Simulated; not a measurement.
# Phonon-limited resistivity of Tm (P6_3/mmc), part 2 of 3

Aim: how strongly do electrons couple to phonons in Tm (P6_3/mmc), and what resistivity does that give?

DFT PBE, scalar-relativistic, plane waves, norm-conserving pseudopotentials, 4f of the trivalent lanthanide in the core.

So far. Step 2 (Relaxation): The largest force is now zero by symmetry and the largest stress component 0.0037 GPa. Step 3 (Relaxing tightly for phonons): The largest force is now zero by symmetry and the largest stress component 0.0025 GPa, small enough for phonons. The relaxed cell has a = 3.547, c = 5.501 Å (conventional setting).

### 4. Phonons by linear response: q 2×2×2, k 6×6×4

Before any scattering is computed, the phonons show whether the structure is a minimum.

File input.yaml:

```yaml
crystal:
  lattice:
    - [3.547034458, 0.0, 0.0]
    - [-1.773517229, 3.0718219487, 0.0]
    - [0.0, 0.0, 5.5008330469]
  atoms:
    - { symbol: Tm, position: [0.3333333333, 0.6666666667, 0.25] }
    - { symbol: Tm, position: [0.6666666667, 0.3333333333, 0.75] }
kpoints:
  mp_grid: { grid: [6, 6, 4] }
hamiltonian:
  xc: pbe
  pseudopotentials:
    kind: nc
    paw: { Tm: "pseudopotentials/pbe/nc/lanthanide_3plus/Tm.nc.paw" }
scf:
  occupations: { method: methfessel_paxton, width: 0.2 }
output:
  eigenvalues: true
phonons:
  method: dfpt
  qmesh: [2, 2, 2]
  temperatures: { t_max: 1000, t_step: 50 }
  qpath:
    path:
      - [[0.0, 0.0, 0.0], [0.5, 0.0, 0.0], [0.33333333, 0.33333333, 0.0], [0.0, 0.0, 0.0], [0.0, 0.0, 0.5], [0.5, 0.0, 0.5], [0.33333333, 0.33333333, 0.5], [0.0, 0.0, 0.5]]
      - [[0.5, 0.0, 0.5], [0.5, 0.0, 0.0]]
      - [[0.33333333, 0.33333333, 0.5], [0.33333333, 0.33333333, 0.0]]
    npoints: 10
```

The run is started by

```console
$ dft run input.yaml --threads 4 --pin off --max-ram 10240MiB --backend cpu --events-out ev --progress --plain --runs-dir out
```

Numbers of over 12 decimals in the logs are rounded to 6 here.

What it wrote:

```text
[...]
Crystal: 2 atoms, lattice volume = 59.936 Å³
Basis set: ecut = 680.284656 eV, 2417 PW (Γ), exchange–correlation on 64×64×96 points (8 copies of the dense FFT grid, shifted against one another)
Bands: 15, of which v1, the nominal top of the filled ones, is band 11 counted from 1 (10 counted from 0)
Symmetry: 24 space group operations
k-points: 21 of 144
[...]
SCF iter   1: F=—  HF=-2495.769392 eV  |F-HF|=—  |Δ(HF+E_count)|=         —  Δρ=1.44e-2  dr2=1.78e-1  ethr=3.10e-3  ⟨swp⟩=4.6  Hψ=1369  notcnv=0
[...]
SCF iter   9: F=-2495.733026 eV  HF=-2495.733026 eV  |F-HF|=0.00e0  |Δ(HF+E_count)|=  1.36e-12  S|Δr|=    0.00e0  Δρ=2.30e-8  dr2=2.66e-13  ethr=1.00e-12  ⟨swp⟩=5.2  Hψ=1190  notcnv=0
SCF 1 converged in 9 iterations: F = -2495.733026 eV  dr2 = 2.66e-13
NSCF: frozen V_eff on 21 k-points
[...]
DFPT response loops at q = (0, 0, 0) (fractional): preconditioner auto → Kerker (q_TF=auto, 2.309 Å⁻¹) (partly filled bands, converged f_vac=0.000); β = 1.00, the filter's whole step (`scf.mixing.beta` (0.50) is not read by the response loops under this deck's `scf.mixing.preconditioner`; to damp them name `kerker` or `kerker_dos`, under which they read `scf.mixing.beta`, and type it under 1.00, their step now; both keys bind the ground state too); Broyden in place of MSR1
[...]
SCF converged after 9 iterations
Stability not checked: this state was not tested for a lower state beside it, because cold or Methfessel-Paxton smearing, or corrected tetrahedra, fill the levels in a way that the test cannot read (fill_not_monotonic; see scf.lower_state_search)
Free energy (F): -2495.733026 eV
[...]
Internal energy: -2495.732431 eV  (E = F + TS)
E sigma→0 (E₀):  -2495.732877 eV
Entropy (-TS):   -0.000594 eV (-0.297 meV/atom)
Fermi energy:    10.271832 eV
[...]
--- Band table (eV; the first three rows and the last of 21) ---
  k-point 0: bands = [... 7 lower, -14.8189, 4.5472, 7.9369, 11.1718, 12.2478, 12.2478, 12.7403, 12.9939]
  k-point 1: bands = [... 7 lower, -14.8866, 5.0084, 7.4847, 10.9705, 12.0663, 12.0663, 12.2804, 12.6232]
  k-point 2: bands = [... 7 lower, -14.9218, 6.2077, 6.2077, 11.3811, 11.3811, 12.1438, 12.1438, 12.1438]
  k-point 20: bands = [... 7 lower, -14.9288, 9.6295, 9.6295, 9.7736, 9.7736, 10.6564, 10.6564, 13.4643]
--- Phonons (Γ-DFPT): 2 representative perturbations + reference (Σ response iterations 6) ---
  ASR residual: 8.619e-6 → 0.000e0 eV/Å²; symmetrization residual: 1.767e-14 eV/Å²
  ASR residual per site (eV/Å²): 8.62e-6 8.62e-6
  Γ frequencies (cm⁻¹): 0.00 0.00 0.00 68.19 68.19 123.39
--- Phonons (arbitrary-q DFPT): 4 irreducible q on the 2×2×2 mesh ---
  q = [0.0000, 0.0000, 0.0000] (star 1, of the zone-centre solve; hermiticity 2.25e-15, symmetrization 3.45e-15): -0.00 -0.00 -0.00 68.19 68.19 123.39
  q = [0.0000, 0.0000, -0.5000] (star 1, 2 solved perturbations in 60 linear systems a pass and spin channel, the states on 39 of 144 k-point pairs; hermiticity 1.47e-13, symmetrization 3.42e-8, the responses' own estimated error 6.0e-4 eV/Å²): 51.32 51.32 51.32 51.32 85.90 85.90
  q = [0.0000, -0.5000, 0.0000] (star 3, 3 solved perturbations on 39 of 144 k-point pairs; hermiticity 1.74e-7, symmetrization 5.65e-7, the responses' own estimated error 6.3e-4 eV/Å²): 60.36 70.98 98.56 103.28 105.46 113.61
[...]
sum rule: each row above includes the acoustic sum rule's correction from the zone centre's row sums; it moved no ω² by more than (0.12 cm⁻¹)²
  mesh force constants: q→R imaginary residual 7.89e-18; ASR residual 8.619e-6 → 0.000e0 eV/Å²; symmetrization residual 3.553e-15 eV/Å²
  interpolated dispersion: 93 rows × 6 modes
  density of states and harmonic sums: on the 20×20×12 q-mesh, interpolated from the force constants of a 2×2×2 supercell (no non-analytic term)
  largest difference from the sums on the solved wave vectors: F 9.35e-2 eV, S 1.26e-4 and C_V 3.23e-5 eV/K
  zero-point energy: 0.030240 eV/cell   skipped modes (ω ≤ 0): 3   left out of the sums: 1.04e-4 of the cell's modes: C_V's classical limit lies that fraction below 3 k_B per atom; for a crystal, a wire or a layer, F and S can be off by more, and a phonons.interpolated_qmesh denser along its periods is the remedy for the sampling
```

It took 13 s on 4 threads of Arm Neoverse V2, shared host; peak memory 0.56 GiB; 47 s of CPU time.

Reading the cycles: dr2 is the Hartree energy of the density residual (eV), the measure of convergence; HF is the Harris–Foulkes estimate of the energy, which meets the free energy F at convergence.

This step gave:

| Quantity | Value |
| --- | --- |
| zero point energy | 0.03024 eV/cell |
| share of imaginary modes in the plain interpolation between solved wavevectors | 0 |
| highest frequency, solved or plainly interpolated | 123.4 cm⁻¹ |
| Debye temperature (second moment) | 156 K |

Solved on the 2×2×2 mesh alone; all other wavevectors are interpolated. The phonon branches at the labelled points (cm⁻¹):

```csv
point,branch 1,branch 2,branch 3,branch 4,branch 5,branch 6
Γ,0,0,0,68,68,123
halfway,43,45,65,88,92,121
M,60,71,99,103,106,114
halfway,72,79,99,102,106,109
K,86,96,96,98,98,108
halfway,52,53,70,92,96,119
Γ,0,0,0,68,68,123
halfway,29,29,46,64,64,114
A,51,51,51,51,86,86
halfway,66,66,68,68,89,89
L,72,72,78,78,100,100
halfway,70,70,84,84,99,99
H,69,69,90,90,98,98
halfway,68,68,73,73,90,90
A,51,51,51,51,86,86
jump to L,72,72,78,78,100,100
halfway,65,67,90,96,102,107
M,60,71,99,103,106,114
jump to H,69,69,90,90,98,98
halfway,81,81,86,100,100,102
K,86,96,96,98,98,108
```

The phonon branches as a text plot (rows in cm⁻¹):

```
    121 |*****           *******
    116 |     ****              *                           *
    111 |         *  * **                                  *
    105 |      ****** ***        *                       ****  **
    100 |     ***********                ********       *********
     95 |    **      **  *        *     *        **       ** *  *
     90 |      *    * ** **           **      ***  **    **    *
     85 |   * *     *** * **       ***      **   *   *** *   ****
     80 |  **      *   *   *      *      ***      *     *     *
     75 | ** *    **        *           *          *    *
     69 |*      ***     **   ***      ***************   ******
     64 |      *                **    *             **   ***
     59 |     ****        *      *   *               **     *
     54 |   ***          *        ***                 **
     49 |    *                    *
     44 |                 **    *
     39 |  **                    *
     33 |   *              **
     28 | **                    *
     23 |                   *
     18 | *                  * *
     13 |*                   * *
      8 |*
      3 |                     *
         Γ      M    K        Γ   A       L    H       A|L M|H  K
```

Lowest modes at the softest wavevector of the mesh. Modes at q = (0.000, 0.000, 0.500):

```csv
mode,frequency (cm⁻¹)
1,51.3
2,51.3
3,51.3
4,51.3
5,85.9
6,85.9
```

Displacements in mode 1 (51.3 cm⁻¹), the largest set to 1, in the home cell:
```
Tm1 1.00 0.00 0.00
Tm2 0.00 0.00 0.00
```

Displacements in mode 5 (85.9 cm⁻¹), the largest set to 1, in the home cell:
```
Tm1 0.00 0.00 1.00
Tm2 0.00 0.00 0.23
```

Among the solved wavevectors the lowest mode, translations apart, is 51.3 cm⁻¹, so these are real on this k mesh.

### 5. Electron–phonon run: q 2×2×2, k 6×6×4, scattering 8×8×8

The cheapest meshes give a first estimate and the cost of a run.

Edit input.yaml of step 4 so:

```diff
@@ -29 +29,6 @@
     npoints: 10
+  electrical_resistivity:
+    mesh: [8, 8, 8]
+    temperatures: [20.0, 50.0, 80.0, 100.0, 150.0, 200.0, 273.0, 300.0, 400.0, 500.0, 600.0, 800.0]
+  superconductivity: { mesh: [8, 8, 8], eliashberg_equations: false }
+  electron_occupations: "off"
```

What it wrote:

```text
[...]
Crystal: 2 atoms, lattice volume = 59.936 Å³
Basis set: ecut = 680.284656 eV, 2417 PW (Γ), exchange–correlation on 64×64×96 points (8 copies of the dense FFT grid, shifted against one another)
Bands: 15, of which v1, the nominal top of the filled ones, is band 11 counted from 1 (10 counted from 0)
Symmetry: 24 space group operations
k-points: 21 of 144
[...]
SCF iter   1: F=—  HF=-2495.769392 eV  |F-HF|=—  |Δ(HF+E_count)|=         —  Δρ=1.44e-2  dr2=1.78e-1  ethr=3.10e-3  ⟨swp⟩=4.6  Hψ=1369  notcnv=0
[...]
SCF iter   9: F=-2495.733026 eV  HF=-2495.733026 eV  |F-HF|=0.00e0  |Δ(HF+E_count)|=  1.36e-12  S|Δr|=    0.00e0  Δρ=2.30e-8  dr2=2.66e-13  ethr=1.00e-12  ⟨swp⟩=5.2  Hψ=1190  notcnv=0
SCF 1 converged in 9 iterations: F = -2495.733026 eV  dr2 = 2.66e-13
[...]
SCF iter   1: F=—  HF=-2495.769392 eV  |F-HF|=—  |Δ(HF+E_count)|=         —  Δρ=1.44e-2  dr2=1.78e-1  ethr=3.10e-3  ⟨swp⟩=4.6  Hψ=1369  notcnv=0
[...]
SCF iter   9: F=-2495.733026 eV  HF=-2495.733026 eV  |F-HF|=4.55e-13  |Δ(HF+E_count)|=  1.36e-12  S|Δr|=    0.00e0  Δρ=2.31e-8  dr2=2.73e-13  ethr=1.00e-12  ⟨swp⟩=2.0  Hψ=627  notcnv=0
SCF 2 converged in 9 iterations: F = -2495.733026 eV  dr2 = 2.73e-13
[...]
SCF converged after 9 iterations
[...]
Free energy (F): -2495.733026 eV
[...]
Internal energy: -2495.732431 eV  (E = F + TS)
E sigma→0 (E₀):  -2495.732877 eV
Entropy (-TS):   -0.000594 eV (-0.297 meV/atom)
Fermi energy:    10.271832 eV
[...]
--- Band table (eV; the first three rows and the last of 21) ---
  k-point 0: bands = [... 7 lower, -14.8189, 4.5472, 7.9369, 11.1718, 12.2478, 12.2478, 12.7403, 12.9939]
  k-point 1: bands = [... 7 lower, -14.8866, 5.0084, 7.4847, 10.9705, 12.0663, 12.0663, 12.2804, 12.6232]
  k-point 2: bands = [... 7 lower, -14.9218, 6.2077, 6.2077, 11.3811, 11.3811, 12.1438, 12.1438, 12.1438]
  k-point 20: bands = [... 7 lower, -14.9288, 9.6295, 9.6295, 9.7736, 9.7736, 10.6564, 10.6564, 13.4643]
[...]
ASR residual: 2.045e-5 → 0.000e0 eV/Å²; symmetrization residual: 1.767e-14 eV/Å²
  ASR residual per site (eV/Å²): 2.04e-5 2.04e-5
  Γ frequencies (cm⁻¹): 0.00 0.00 0.00 68.19 68.19 123.39
--- Phonons (arbitrary-q DFPT): 4 irreducible q on the 2×2×2 mesh ---
[...]
interpolated dispersion: 93 rows × 6 modes
[...]
--- Electrical resistivity: potentials and phonons of a 2×2×2 supercell ---
  scattering by harmonic phonons alone, with no dipole-dipole term; scattering by other electrons, impurities, surfaces and spin disorder is left out, and so is spin–orbit coupling
  the resistivity is that of a variational response, whose dependence on the energy is improved iteratively
  at the Fermi level of each mesh (of a tensor a third of its trace):
           mesh   spin    states/(eV spin)  plasma energy (eV)         λ      λ_tr    ħω_log (meV)
          8×8×8                     1.7315              4.1925    0.5516    0.6086           9.465
          4×4×4                     1.8628              3.7978    0.5822    0.6834           9.616
  resistivity on the deck's mesh, µΩ·cm:
     T (K)       trace/3  mesh converged            xx            yy            zz    lowest order   relaxation time
     20.00     2.4364e-1              no     2.8879e-1     2.8879e-1     1.5333e-1       4.0810e-1         2.6843e-1
     50.00      4.3810e0              no      5.1367e0      5.1367e0      2.8695e0        4.8940e0          4.1984e0
     80.00      9.6461e0              no      1.1318e1      1.1318e1      6.3026e0        1.0087e1          9.0819e0
    100.00      1.2959e1              no      1.5205e1      1.5205e1      8.4661e0        1.3421e1          1.2172e1
    150.00      2.0845e1              no      2.4452e1      2.4452e1      1.3632e1        2.1475e1          1.9548e1
    200.00      2.8520e1              no      3.3447e1      3.3447e1      1.8666e1        2.9377e1          2.6736e1
    273.00      3.9696e1              no      4.6557e1      4.6557e1      2.5972e1        4.0937e1          3.7206e1
    300.00      4.3853e1              no      5.1442e1      5.1442e1      2.8677e1        4.5252e1          4.1101e1
    400.00      5.9445e1              no      6.9796e1      6.9796e1      3.8742e1        6.1504e1          5.5706e1
    500.00      7.5357e1              no      8.8585e1      8.8585e1      4.8901e1        7.8215e1          7.0603e1
    600.00      9.1567e1              no      1.0776e2      1.0776e2      5.9182e1        9.5358e1          8.5766e1
    800.00      1.2464e2              no      1.4686e2      1.4686e2      8.0186e1        1.3071e2          1.1663e2
  mean free path at 20 K (of a tensor a third of its trace): 543 nm by what each carries, 442 by the Fermi surface alone
  Hall coefficient in a weak field at 20 K (a third of the trace): -4.558e-11 m³/C (how far it moves between the two finest meshes is not known); by each state's relaxation time: -5.907e-11 m³/C; by a constant relaxation time: -3.390e-11 m³/C
[...]
the resistivity times a path that all electrons share, by the Fermi surface of the deck's mesh alone (a third of the trace): 1.084e-15 Ω·m²
  not converged in the mesh (λ; λ_tr; the resistivity at 20 K by 39.38 %; the resistivity at 50 K by 61.18 %; the resistivity at 80 K by 65.09 %; the resistivity at 100 K by 66.16 %; the resistivity at 150 K by 66.83 %; the resistivity at 200 K by 65.78 %; the resistivity at 273 K by 62.76 %; the resistivity at 300 K by 61.44 %; the resistivity at 400 K by 56.56 %; the resistivity at 500 K by 52.13 %; the resistivity [...]
  vibrations of 8 cells: unjudged by the run; compare a larger repeat
  the changes of the potential over all sites missed a rigid shift's by 0.00 % (the site terms' by 0.00 %)
  between the force constants' wavevectors the phonons are obtained by Fourier interpolation alone: phonons.electron_occupations is off
--- Superconductivity: potentials and phonons of a 2×2×2 supercell ---
  pairing by harmonic phonons, in the closed forms alone; spin fluctuations are left out, and so is spin–orbit coupling
           mesh         λ    ħω_log (meV)  μ* declared at (meV)
          8×8×8    0.5516           9.465               10.067
          4×4×4    0.5822           9.616               10.164
  λ by the species' shares of the modes' patterns: Tm 0.5516
  transition temperature on the deck's mesh (K), isotropic and anisotropic, restricted to the Fermi surface (FSR) and over the full bandwidth (FBW), and the last with the density of states resolved in a narrower window:
        μ*   McMillan   Allen–Dynes      iso. FSR      iso. FBW    aniso. FSR    aniso. FBW  narrow window
      0.08      2.422         2.483             -             -             -             -              -
      0.10      1.917         1.962             -             -             -             -              -
      0.12      1.470         1.501             -             -             -             -              -
      0.13      1.269         1.295             -             -             -             -              -
      0.14      1.084         1.105             -             -             -             -              -
      0.16      0.761         0.775             -             -             -             -              -
      0.20      0.307         0.312             -             -             -             -              -
  not judged without the Eliashberg equations: between neighbouring meshes, the two finest first, λ moves by 5.55 %
  vibrations of 8 cells: unjudged by the run; compare a larger repeat
[...]
```

It took 54 s on 4 threads; peak memory 0.95 GiB; 3.4 min of CPU time.

Numbers from this step:

- resistivity at 300 K: 43.85 μΩ cm, mean of the axes
- coupling constant λ: 0.5516
- density of states at the Fermi level: 1.731 states/eV a spin and cell
- log mean phonon energy ħω_log: 9.465 meV
- transport coupling constant λ_tr: 0.6077, 0.6077, 0.6102 (xx, yy, zz)
- Drude plasma energy: 3.727, 3.727, 4.994 eV (xx, yy, zz)
- resistivity times mean free path: 12.97, 12.97, 6.58 × 10⁻¹⁶ Ω m² (xx, yy, zz)
- second-moment phonon energy ħω₂: 10.07 meV
- coupling λ by branch: 0.114, 0.107, 0.0922, 0.0789, 0.0904, 0.0698 (branches by rank of frequency)

Some points of the scattering mesh along the symmetry lines, up to three branches each (those of largest λ), at most 39 rows; the frequencies are those of the scattering step, which can differ from the solved and plainly interpolated ones; single rows converge slowly. Mode couplings:

```csv
q1,q2,q3,branch,ħω (meV),λ_q,half width (meV)
0.375,0,0,1,6.91,0.0991,0.0258
0.375,0,0,2,7.8,0.0874,0.0289
0.375,0,0,5,12.79,0.138,0.123
0.25,0.25,0,3,11.17,0.103,0.0701
0.25,0.25,0,4,12.79,0.132,0.117
0.25,0.25,0,5,12.92,0.122,0.111
0,0,0.375,3,7.31,0.0578,0.0168
0,0,0.375,5,8.32,0.1,0.0377
0,0,0.375,6,12.6,0.0671,0.058
0.25,0,0.5,3,8.49,0.0931,0.0366
0.25,0,0.5,4,8.49,0.0931,0.0366
0.25,0,0.5,5,11.02,0.0791,0.0523
0.375,0.25,0.5,1,8.57,0.172,0.0688
0.375,0.25,0.5,2,8.57,0.172,0.0688
0.375,0.25,0.5,5,12.21,0.0954,0.0773
0.125,0.125,0.5,1,7.86,0.0847,0.0284
0.125,0.125,0.5,3,8.25,0.0853,0.0316
0.125,0.125,0.5,4,8.25,0.0853,0.0316
0.5,0,0.375,1,8.29,0.194,0.0726
0.5,0,0.375,3,10.03,0.121,0.0664
0.5,0,0.375,6,12.7,0.136,0.12
0.5,0,0,1,7.48,0.0831,0.0253
0.5,0,0,2,8.8,0.0737,0.031
0.5,0,0,3,12.22,0.129,0.105
```

By its own test the run is not converged in the mesh. λ = 0.552 and 43.9 μΩ cm at 300 K. The run's own test puts 61 % between its two finest meshes on the component of the resistivity at 300 K that moves most, so it is not converged.

### 6. Electron–phonon run: q 3×3×2, k 9×9×4, scattering 12×12×8

The next rung changes the q mesh, which sets the reach of the force constants and couplings; the k mesh of the density and its response; the scattering mesh, which samples the Fermi surface; the phonon self-energy between the q points, now taken in.

Edit input.yaml of step 5 so:

```diff
@@ -9,3 +9,3 @@
 kpoints:
-  mp_grid: { grid: [6, 6, 4] }
+  mp_grid: { grid: [9, 9, 4] }
 hamiltonian:
@@ -21,3 +21,3 @@
   method: dfpt
-  qmesh: [2, 2, 2]
+  qmesh: [3, 3, 2]
   temperatures: { t_max: 1000, t_step: 50 }
@@ -30,5 +30,4 @@
   electrical_resistivity:
-    mesh: [8, 8, 8]
+    mesh: [12, 12, 8]
     temperatures: [20.0, 50.0, 80.0, 100.0, 150.0, 200.0, 273.0, 300.0, 400.0, 500.0, 600.0, 800.0]
-  superconductivity: { mesh: [8, 8, 8], eliashberg_equations: false }
-  electron_occupations: "off"
+  superconductivity: { mesh: [12, 12, 8] }
```

What it wrote:

```text
[...]
Crystal: 2 atoms, lattice volume = 59.936 Å³
Basis set: ecut = 680.284656 eV, 2417 PW (Γ), exchange–correlation on 64×64×96 points (8 copies of the dense FFT grid, shifted against one another)
Bands: 15, of which v1, the nominal top of the filled ones, is band 11 counted from 1 (10 counted from 0)
Symmetry: 24 space group operations
k-points: 36 of 324
[...]
gaps at the Fermi level over the full bandwidth under μ* = 0.1, 0.576 K: 0.244 to 0.486 meV
[...]
not converged in the mesh (λ, the transition temperature): between neighbouring meshes, the two finest first, λ moves by 2.20 % and the anisotropic transition temperature over the full bandwidth at μ* = 0.13 by 7.02 %; converged means that the two finest part by at most 2.00 % and 5.00 %
  vibrations of 18 cells: unjudged by the run; compare a larger repeat
[...]
[key lines of the parts left out:]
SCF converged after 7 iterations
Free energy (F): -2495.724543 eV
Fermi energy:    10.237491 eV
```

Run time: 3.4 min. Hardware: 4 threads; peak memory 2.2 GiB; 13 min of CPU time.

Numbers from this step:

```
zero point energy                                 : 0.03052 eV/cell
highest frequency, solved or plainly interpolated : 122.3 cm⁻¹
Debye temperature (second moment)                 : 157 K
resistivity at 300 K                              : 49.42 μΩ cm, mean of the axes
coupling constant λ                               : 0.5906
density of states at the Fermi level              : 1.649 states/eV a spin and cell
log mean phonon energy ħω_log                     : 8.798 meV
transport coupling constant λ_tr                  : 0.6572, 0.6572, 0.6722 (xx, yy, zz)
Drude plasma energy                               : 3.581, 3.581, 5.133 eV (xx, yy, zz)
resistivity times mean free path                  : 14.06, 14.06, 6.465 × 10⁻¹⁶ Ω m² (xx, yy, zz)
second-moment phonon energy ħω₂                   : 9.429 meV
coupling λ by branch                              : 0.144, 0.122, 0.0972, 0.0857, 0.082, 0.0597 (branches by rank of frequency)
```

Some states were left unconverged by the eigensolver. By its own test the run is not converged in the mesh. λ = 0.591 and 49.4 μΩ cm at 300 K, against 0.552 and 43.9 in the run with q 2×2×2, k 6×6×4, scattering 8×8×8 (+7.1 % and +12.7 %). N(E_F) moves by -4.7 % and the coupling-weighted phonon energy by -6.3 %; λ goes as N/ω², which would give +8.6 % if the matrix elements stayed. The run's own test puts 33 % between its two finest meshes on the component of the resistivity at 300 K that moves most, more than that change.

[end of part 2 of 3]

[Logs are printed without paths, hosts, clocks, repeated set-up lines and the standing remarks that a program may print on its own settings, such as how far it seeks lower states.]

[Hosts, paths, dates, database ids (printed as entryN), source tags and the programs' standing remarks are cut or masked in the printed files.]
